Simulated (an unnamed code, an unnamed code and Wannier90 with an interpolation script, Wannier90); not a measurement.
# MgF2 (Sellaite): what limits a Wannier interpolation of GW, part 2 of 2

Wanted: errors and cost of interpolated bands of MgF2 (Sellaite) under coarser or faulty settings.

Wannier90 4.0.3; maximally localised Wannier functions from the overlaps of PBE states (plane waves, PAW). Known limits of the many-body steps: not at the basis limit; coarse k mesh.

So far. Step 2 (Wannier model on 8×8×12, by Wannier90): Near the gap the model misses directly solved bands by 4.6 meV r.m.s. and by 119 meV at most in the window tested. This tests the starting bands, not the corrections carried with them. Step 3 (Wannier model on 8×8×12, by the program's own minimiser): Near the gap the model misses directly solved bands by 4.6 meV r.m.s. and by 119 meV at most in the window tested. This tests the starting bands, not the corrections carried with them.

### 4. Wannier model on 4×4×6, by Wannier90

This step: maximally localised Wannier functions from the overlaps of PBE states (plane waves, PAW).

The input, w.win:

```
num_iter = 1200
conv_tol = 1.0e-8
conv_window = 5
dis_num_iter = 4000
dis_conv_tol = 1.0e-8
dis_mix_ratio = 0.7
write_hr = true
use_ws_distance = false
num_print_cycles = 50
! dft wannier90 interface
! projections by site (counted from 0) and shell: 2 2P, 3 2P, 4 2P, 5 2P, 0 3S, 1 3S
! states of the run's bands (counted from 1): 1-32
num_bands = 32
num_wann  = 14
dis_win_min = -1.77
dis_win_max = 18.93
dis_froz_min = -1.77
dis_froz_max = 11.97
guiding_centres = true

begin unit_cell_cart
Ang
                    4.625                      0.0                      0.0
                      0.0                    4.625                      0.0
                      0.0                      0.0                    3.052
end unit_cell_cart

begin atoms_frac
Mg                       0.0                      0.0                      0.0
Mg                       0.5                      0.5                      0.5
F                      0.303                    0.303                      0.0
F                      0.197                    0.803                      0.5
F                      0.697                    0.697                      0.0
F                      0.803                    0.197                      0.5
end atoms_frac

mp_grid = 4 4 6

[... the mesh's points ...]
```

Command:

```console
> OMP_NUM_THREADS=1 mpirun -n 8 wannier90.x w > wannier90.x.log
```

Numbers of over 12 decimals in the logs are rounded to 6 here.

Log:

```text
[banner, memory and clock lines left out]
TEM
                                    ------

                              Lattice Vectors (Ang)
                    a_1     4.625000   0.000000   0.000000
                    a_2     0.000000   4.625000   0.000000
                    a_3     0.000000   0.000000   3.052000

                   Unit Cell Volume:      65.28419  (Ang^3)

                        Reciprocal-Space Vectors (Ang^-1)
                    b_1     1.358527   0.000000   0.000000
                    b_2     0.000000   1.358527   0.000000
                    b_3     0.000000   0.000000   2.058711

 *----------------------------------------------------------------------------*
 |   Site       Fractional Coordinate          Cartesian Coordinate (Ang)     |
 +----------------------------------------------------------------------------+
 | mg   1   0.00000   0.00000   0.00000   |    0.00000   0.00000   0.00000    |
 | mg   2   0.50000   0.50000   0.50000   |    2.31250   2.31250   1.52600    |
 | f    1   0.30300   0.30300   0.00000   |    1.40138   1.40138   0.00000    |
 | f    2   0.19700   0.80300   0.50000   |    0.91113   3.71388   1.52600    |
 | f    3   0.69700   0.69700   0.00000   |    3.22362   3.22362   0.00000    |
 | f    4   0.80300   0.19700   0.50000   |    3.71388   0.91113   1.52600    |
 *----------------------------------------------------------------------------*
                                ------------
                                K-POINT GRID
                                ------------

             Grid size =  4 x  4 x  6      Total points =   96

 *---------------------------------- MAIN ------------------------------------*
 |  Number of Wannier Functions               :                14             |
[...]
Sum of centres and spreads ( 30.062500, 30.062500, 10.682000 )    12.85722695

      1    -0.698E-01     0.2302844009       12.8572269542       0.21  <-- CONV
        O_D=      0.0009284 O_OD=      0.5116147 O_TOT=     12.8572270 <-- SPRD
 Delta: O_D=  0.1184948E-04 O_OD= -0.6981236E-01 O_TOT= -0.6980051E-01 <-- DLTA

             <<<     Delta < 1.000E-08  over  5 iterations     >>>
             <<< Wannierisation convergence criteria satisfied >>>

 Final State
[...]
WF centre and spread   13  (  0.000000, -0.000000, -0.000000 )     3.08662342
  WF centre and spread   14  (  2.312500,  2.312500,  1.526000 )     3.08662342
  Sum of centres and spreads ( 30.062500, 30.062500, 10.682000 )    12.80861076

         Spreads (Ang^2)       Omega I      =    12.344683839
        ================       Omega D      =     0.000657722
                               Omega OD     =     0.463269194
    Final Spread (Ang^2)       Omega Total  =    12.808610755

 Writing checkpoint file w.chk... done

 *---------------------------------------------------------------------------*
 |                               PLOTTING                                    |
 *---------------------------------------------------------------------------*

 All done: wannier90 exiting
```

Numbers from this step:

```
gauge-invariant spread     : 12.34 Å²
diagonal spread            : 6.58e-4 Å²
off-diagonal spread        : 0.4633 Å²
total spread               : 12.81 Å²
disentanglement steps      : 126
r.m.s. interpolation error : 0.01935 eV
r.m.s. error near the gap  : 0.02385 eV
```

Near the gap the model misses directly solved bands by 23.9 meV r.m.s. and by 449 meV at most in the window tested. This tests the starting bands, not the corrections carried with them.

Frozen up to 9.53 eV; above it the model need not follow the bands. Electronic bands along the path, in eV, zero at the valence-band top; v1 is the highest filled band, c1 the lowest empty one:

| point | v4 | v3 | v2 | v1 | c1 | c2 |
| --- | --- | --- | --- | --- | --- | --- |
| Γ | -0.72 | -0.32 | -0.32 | 0.00 | 7.13 | 14.56 |
| halfway | -0.82 | -0.80 | -0.36 | -0.15 | 7.88 | 12.84 |
| X | -0.97 | -0.97 | -0.38 | -0.38 | 10.14 | 10.14 |
| halfway | -1.06 | -1.06 | -0.51 | -0.51 | 10.62 | 10.62 |
| M | -0.94 | -0.94 | -0.77 | -0.77 | 11.25 | 11.25 |
| halfway | -1.06 | -0.88 | -0.49 | -0.27 | 8.52 | 11.97 |
| Γ | -0.72 | -0.32 | -0.32 | 0.00 | 7.13 | 14.56 |
| halfway | -1.60 | -0.52 | -0.52 | -0.30 | 8.66 | 14.87 |
| Z | -1.15 | -1.15 | -0.85 | -0.85 | 12.99 | 12.99 |
| halfway | -0.94 | -0.94 | -0.76 | -0.76 | 13.40 | 13.40 |
| R | -0.73 | -0.73 | -0.66 | -0.66 | 13.83 | 13.83 |
| halfway | -0.71 | -0.71 | -0.57 | -0.57 | 13.89 | 13.89 |
| A | -0.61 | -0.61 | -0.48 | -0.48 | 14.09 | 14.09 |
| halfway | -0.87 | -0.76 | -0.70 | -0.69 | 13.44 | 13.78 |
| Z | -1.15 | -1.15 | -0.85 | -0.85 | 12.99 | 12.99 |
| jump to X | -0.97 | -0.97 | -0.38 | -0.38 | 10.14 | 10.14 |
| halfway | -0.92 | -0.92 | -0.47 | -0.47 | 11.58 | 11.58 |
| R | -0.73 | -0.73 | -0.66 | -0.66 | 13.83 | 13.83 |
| jump to M | -0.94 | -0.94 | -0.77 | -0.77 | 11.25 | 11.25 |
| halfway | -0.69 | -0.69 | -0.62 | -0.62 | 12.28 | 12.28 |
| A | -0.61 | -0.61 | -0.48 | -0.48 | 14.09 | 14.09 |

The same for Kohn-Sham, solved directly:

| point | v4 | v3 | v2 | v1 | c1 | c2 |
| --- | --- | --- | --- | --- | --- | --- |
| Γ | -0.72 | -0.32 | -0.32 | 0.00 | 7.13 | 12.29 |
| X | -0.97 | -0.97 | -0.38 | -0.38 | 9.54 | 9.54 |
| M | -0.94 | -0.94 | -0.77 | -0.77 | 11.25 | 11.25 |
| Γ | -0.72 | -0.32 | -0.32 | 0.00 | 7.13 | 12.29 |
| Z | -1.15 | -1.15 | -0.85 | -0.85 | 11.87 | 11.87 |
| R | -0.73 | -0.73 | -0.66 | -0.66 | 12.78 | 12.78 |
| A | -0.61 | -0.61 | -0.48 | -0.48 | 13.35 | 13.35 |
| Z | -1.15 | -1.15 | -0.85 | -0.85 | 11.87 | 11.87 |
| X | -0.97 | -0.97 | -0.38 | -0.38 | 9.54 | 9.54 |
| R | -0.73 | -0.73 | -0.66 | -0.66 | 12.78 | 12.78 |
| M | -0.94 | -0.94 | -0.77 | -0.77 | 11.25 | 11.25 |
| A | -0.61 | -0.61 | -0.48 | -0.48 | 13.35 | 13.35 |

### 5. A faulty Wannier input

Edit w.win of step 4 so:

```diff
@@ -10,6 +10,6 @@
 ! dft wannier90 interface
-! projections by site (counted from 0) and shell: 2 2P, 3 2P, 4 2P, 5 2P, 0 3S, 1 3S
+! projections by site (counted from 0) and shell: 0 3S, 1 3S
 ! states of the run's bands (counted from 1): 1-32
 num_bands = 32
-num_wann  = 14
+num_wann  = 2
 dis_win_min = -1.77
```

Log:

```text
[banner, memory and clock lines left out]
TEM
                                    ------

                              Lattice Vectors (Ang)
                    a_1     4.625000   0.000000   0.000000
                    a_2     0.000000   4.625000   0.000000
                    a_3     0.000000   0.000000   3.052000

                   Unit Cell Volume:      65.28419  (Ang^3)

                        Reciprocal-Space Vectors (Ang^-1)
                    b_1     1.358527   0.000000   0.000000
                    b_2     0.000000   1.358527   0.000000
                    b_3     0.000000   0.000000   2.058711

 *----------------------------------------------------------------------------*
 |   Site       Fractional Coordinate          Cartesian Coordinate (Ang)     |
 +----------------------------------------------------------------------------+
 | mg   1   0.00000   0.00000   0.00000   |    0.00000   0.00000   0.00000    |
 | mg   2   0.50000   0.50000   0.50000   |    2.31250   2.31250   1.52600    |
 | f    1   0.30300   0.30300   0.00000   |    1.40138   1.40138   0.00000    |
 | f    2   0.19700   0.80300   0.50000   |    0.91113   3.71388   1.52600    |
 | f    3   0.69700   0.69700   0.00000   |    3.22362   3.22362   0.00000    |
 | f    4   0.80300   0.19700   0.50000   |    3.71388   0.91113   1.52600    |
 *----------------------------------------------------------------------------*
                                ------------
                                K-POINT GRID
                                ------------

             Grid size =  4 x  4 x  6      Total points =   96

 *---------------------------------- MAIN ------------------------------------*
 |  Number of Wannier Functions               :                 2             |
[...]
|             2         0.339632    0.000000    0.000000     4.334647        |
 |             3         0.000000   -0.339632    0.000000     4.334647        |
 |             4        -0.339632    0.000000    0.000000     4.334647        |
 |             5         0.000000    0.000000    0.343118     4.246996        |
 |             6         0.000000    0.000000   -0.343118     4.246996        |
[...]
|                           b_k Directions (Ang^-1)                          |
 |                           -----------------------                          |
 |            No.           x           y           z                         |
 |            ---        --------------------------------                     |
 |             1         0.000000    0.339632    0.000000                     |
 |             2         0.339632    0.000000    0.000000                     |
 |             3         0.000000    0.000000    0.343118                     |
[...]
Starting a new Wannier90 calculation ...

 Reading overlaps from w.mmn    : dft wannier90 interface

 Reading projections from w.amn : dft wannier90 interface

 *------------------------------- DISENTANGLE --------------------------------*
 +----------------------------------------------------------------------------+
 |                              Energy  Windows                               |
 |                              ---------------                               |
 |                   Outer:   -1.77000  to   18.93000  (eV)                   |
 |                   Inner:   -1.77000  to   11.97000  (eV)                   |
 +----------------------------------------------------------------------------+
 ERROR AT K-POINT    1 THERE ARE 13 BANDS INSIDE THE INNER WINDOW AND ONLY 2 TARGET BANDS
BANDS: (eV)  -1.61751   -0.05228    0.36290    0.36290    0.55022    0.57753    1.22153    1.22153    1.71703    2.12021
   2.12021    2.43957    9.57422   14.73104   14.73104   16.21107   16.90968   18.27618   18.48370
 Exiting.......
 dis_windows: More states in the frozen window than target WFs
 (rank: 0)
```

The run stopped with an error.

The program's words: ERROR AT K-POINT    1 THERE ARE 13 BANDS INSIDE THE INNER WINDOW AND ONLY 2 TARGET BANDS dis_windows: More states in the frozen window than target WFs thus causing the job to be terminated. The first process to do so was:

The fault put into this input: trial orbitals that do not span the target bands.

### 6. G0W0: 4×4×6 mesh, 272 empty bands, screening to 150 eV

G0W0 replaces the xc potential by the self-energy, built once from these orbitals. Only a window of levels is corrected, while the sums run over the empty bands that the input names.

This step: G0W0 on PBE, plane waves, PAW.

The input, input.yaml:

```yaml
crystal:
  lattice:
    - [4.625, 0.0, 0.0]
    - [0.0, 4.625, 0.0]
    - [0.0, 0.0, 3.052]
  atoms:
    - { symbol: Mg, position: [0.0, 0.0, 0.0] }
    - { symbol: Mg, position: [0.5, 0.5, 0.5] }
    - { symbol: F, position: [0.303, 0.303, 0.0] }
    - { symbol: F, position: [0.197, 0.803, 0.5] }
    - { symbol: F, position: [0.697, 0.697, 0.0] }
    - { symbol: F, position: [0.803, 0.197, 0.5] }
kpoints:
  mp_grid: { grid: [4, 4, 6] }
hamiltonian:
  xc: pbe
scf:
  occupations: { method: fixed }
gw:
  n_empty_bands: 272
  ecut_chi: 150.0
  qp_bands: [v12, c2]
  screening: { model: contour_deformation }
```

Command:

```console
> dft run input.yaml --threads 8 --pin off --max-ram 18432MiB --backend cpu --events-out ev --progress --plain --runs-dir out
```

Log:

```text
[...]
Crystal: 6 atoms, lattice volume = 65.284 Å³
Basis set: ecut = 420 eV, 1259 PW (Γ)
Bands: 30, of which v1, the nominal top of the filled ones, is band 24 counted from 1 (23 counted from 0)
Symmetry: 16 space group operations
[...]
k-points: 24 of 96
[...]
23    16     -0.5718   -28.3516     5.1564   -20.0423  0.8138    -3.8307    -3.7247  root ?
[...]
23    23      1.9617   -31.9679     5.2692   -23.9432  0.8174    -0.8570    -0.7937  root
    23    24      1.9617   -31.9679     5.2692   -23.9432  0.8174    -0.8570    -0.7937  root
    23    25     15.7851    -7.2288    -3.7987   -13.0602  0.8857    17.8392    17.8177  root
    23    26     15.7851    -7.2288    -3.7987   -13.0602  0.8857    17.8392    17.8177  root
[key lines of the parts left out:]
SCF converged after 6 iterations
Free energy (F): -7091.070335 eV
Fermi energy:    2.439568 eV
```

The job ended after 4.3 min (8 threads; peak memory 1.4 GiB; 33 min of CPU time).

The G0W0 gap on the mesh is 11.315 eV.

### 7. G0W0: 2×2×3 mesh, 272 empty bands, screening to 150 eV

Edit input.yaml of step 6 so:

```diff
@@ -13,3 +13,3 @@
 kpoints:
-  mp_grid: { grid: [4, 4, 6] }
+  mp_grid: { grid: [2, 2, 3] }
 hamiltonian:
```

Log:

```text
[...]
Crystal: 6 atoms, lattice volume = 65.284 Å³
Basis set: ecut = 420 eV, 1259 PW (Γ)
Bands: 30, of which v1, the nominal top of the filled ones, is band 24 counted from 1 (23 counted from 0)
Symmetry: 16 space group operations
[...]
k-points: 6 of 12
[...]
5    16     -0.3534   -28.5771     5.1648   -20.2927  0.8140    -3.5759    -3.4731  root ?
[...]
5    23      1.9005   -31.9113     5.2840   -23.8639  0.8166    -0.9285    -0.8630  root
     5    24      1.9005   -31.9113     5.2840   -23.8639  0.8166    -0.9285    -0.8630  root
     5    25     15.0594    -7.0007    -3.3180   -12.0220  0.8790    16.7789    16.7627  root
     5    26     15.0594    -7.0007    -3.3180   -12.0220  0.8790    16.7789    16.7627  root
[key lines of the parts left out:]
SCF converged after 6 iterations
Free energy (F): -7091.062832 eV
Fermi energy:    2.442940 eV
```

Run time: 12 s. Hardware: 8 threads; peak memory 1 GiB; 86 s of CPU time.

The G0W0 gap on the mesh is 11.339 eV.

### 8. G0W0: 4×4×6 mesh, 126 empty bands, screening to 90 eV

Edit input.yaml of step 7 so:

```diff
@@ -13,3 +13,3 @@
 kpoints:
-  mp_grid: { grid: [2, 2, 3] }
+  mp_grid: { grid: [4, 4, 6] }
 hamiltonian:
@@ -19,4 +19,4 @@
 gw:
-  n_empty_bands: 272
-  ecut_chi: 150.0
+  n_empty_bands: 126
+  ecut_chi: 90
   qp_bands: [v12, c2]
```

Log:

```text
[...]
Crystal: 6 atoms, lattice volume = 65.284 Å³
Basis set: ecut = 420 eV, 1259 PW (Γ)
Bands: 30, of which v1, the nominal top of the filled ones, is band 24 counted from 1 (23 counted from 0)
Symmetry: 16 space group operations
[...]
k-points: 24 of 96
[...]
23    16     -0.5718   -28.3516     5.2443   -20.0423  0.8170    -3.7370    -3.6368  root ?
[...]
23    23      1.9617   -31.9679     5.3789   -23.9432  0.8221    -0.7424    -0.6841  root
    23    24      1.9617   -31.9679     5.3789   -23.9432  0.8221    -0.7424    -0.6841  root
    23    25     15.7851    -7.2288    -3.7215   -13.0602  0.8866    17.9187    17.8950  root
    23    26     15.7851    -7.2288    -3.7215   -13.0602  0.8866    17.9187    17.8950  root
[key lines of the parts left out:]
SCF converged after 6 iterations
Free energy (F): -7091.070335 eV
Fermi energy:    2.439568 eV
```

Elapsed: 63 s, on 8 threads; peak memory 0.66 GiB.

The G0W0 gap on the mesh is 11.206 eV.

### 9. G0W0: 4×4×6 mesh, 272 empty bands, screening to 150 eV, plasmon pole

Edit input.yaml of step 8 so:

```diff
@@ -19,5 +19,5 @@
 gw:
-  n_empty_bands: 126
-  ecut_chi: 90
+  n_empty_bands: 272
+  ecut_chi: 150.0
   qp_bands: [v12, c2]
-  screening: { model: contour_deformation }
+  screening: { model: godby_needs }
```

Log:

```text
[...]
Crystal: 6 atoms, lattice volume = 65.284 Å³
Basis set: ecut = 420 eV, 1259 PW (Γ)
Bands: 30, of which v1, the nominal top of the filled ones, is band 24 counted from 1 (23 counted from 0)
Symmetry: 16 space group operations
[...]
k-points: 24 of 96
[...]
0    20      1.2215   -31.4030     5.1478   -23.4315  0.8312    -1.6412    -1.6022  root
[...]
23    23      1.9617   -31.9679     5.2633   -23.9432  0.8301    -0.8378    -0.7996  root
    23    24      1.9617   -31.9679     5.2633   -23.9432  0.8301    -0.8378    -0.7996  root
    23    25     15.7851    -7.2288    -3.7560   -13.0602  0.8954    17.8758    17.8605  root
    23    26     15.7851    -7.2288    -3.7560   -13.0602  0.8954    17.8758    17.8605  root
[key lines of the parts left out:]
SCF converged after 6 iterations
Free energy (F): -7091.070335 eV
Fermi energy:    2.439568 eV
```

Wall time 5.5 min (8 threads); peak memory 1.4 GiB.

The G0W0 gap on the mesh is 11.329 eV.

### 10. Interpolated results

Times are wall times on 8 threads of Arm Neoverse V1, shared host, good to a factor of about two.

| GW mesh | empty bands | cutoff (eV) | frequency | gap on mesh (eV) | gap over zone (eV) | direct gap (eV) | valence width (eV) | GW time |
| --- | --- | --- | --- | --- | --- | --- | --- | --- |
| 4×4×6 | 272 | 150 | contour deformation | 11.315 | 11.315 | 11.315 | 4.523 | 4.3 min |
| 2×2×3 | 272 | 150 | contour deformation | 11.339 | 11.341 | 11.341 | 4.516 | 12 s |
| 4×4×6 | 126 | 90 | contour deformation | 11.206 | 11.206 | 11.206 | 4.536 | 63 s |
| 4×4×6 | 272 | 150 | plasmon pole | 11.329 | 11.329 | 11.329 | 4.644 | 5.5 min |

### 11. Outcome

| Property | Result |
| --- | --- |
| 4×4×6 mesh, 272 empty bands, screening to 150 eV | 11.31 eV |
| 2×2×3 mesh, 272 empty bands, screening to 150 eV | 11.34 eV |
| 4×4×6 mesh, 126 empty bands, screening to 90 eV | 11.21 eV |
| 4×4×6 mesh, 272 empty bands, screening to 150 eV, plasmon pole | 11.33 eV |

The largest change, −0.11 eV in the gap over the zone, comes with 4×4×6 mesh, 126 empty bands, screening to 90 eV. The first run is a reference, not a converged one, and where a row moves several settings no single cause can be named. Rows on another GW mesh add that mesh's corrections to the bands of the one model. The program's own minimiser ends at the same spread as the first model, 13.9 Å², from the same trial orbitals; this need not be the lowest minimum. Coarser Wannier mesh (4×4×6): the miss near the gap goes from 5 (the model on 8×8×12) to 24 meV and the total spread from 13.9 to 12.8 Å². With 2×2×3 mesh, 272 empty bands, screening to 150 eV the gap over the zone moves by +0.03 eV and that on the mesh by +0.02 eV. With 4×4×6 mesh, 126 empty bands, screening to 90 eV the gap over the zone moves by −0.11 eV and that on the mesh by −0.11 eV. With 4×4×6 mesh, 272 empty bands, screening to 150 eV, plasmon pole the gap over the zone moves by +0.01 eV and that on the mesh by +0.01 eV. Gaps over the zone and on the mesh differ where an edge lies off the mesh, or where a GW run starts from another density: the starting gap over the zone is 7.135 eV, on the GW meshes it is 7.135 eV and 7.133 eV.

[Paths, hosts, dates, memory and timing lines, banners, echoed tables and standing remarks are left out of the program output.]

[Logs are printed without paths, hosts, clocks, repeated set-up lines and the standing remarks that a program may print on its own settings, such as how far it seeks lower states.]

[Runs of the session that timed out or met a known fault of the program may be left out.]

[Hosts, paths, dates, database ids (printed as entryN), source tags and the programs' standing remarks are cut or masked in the printed files.]
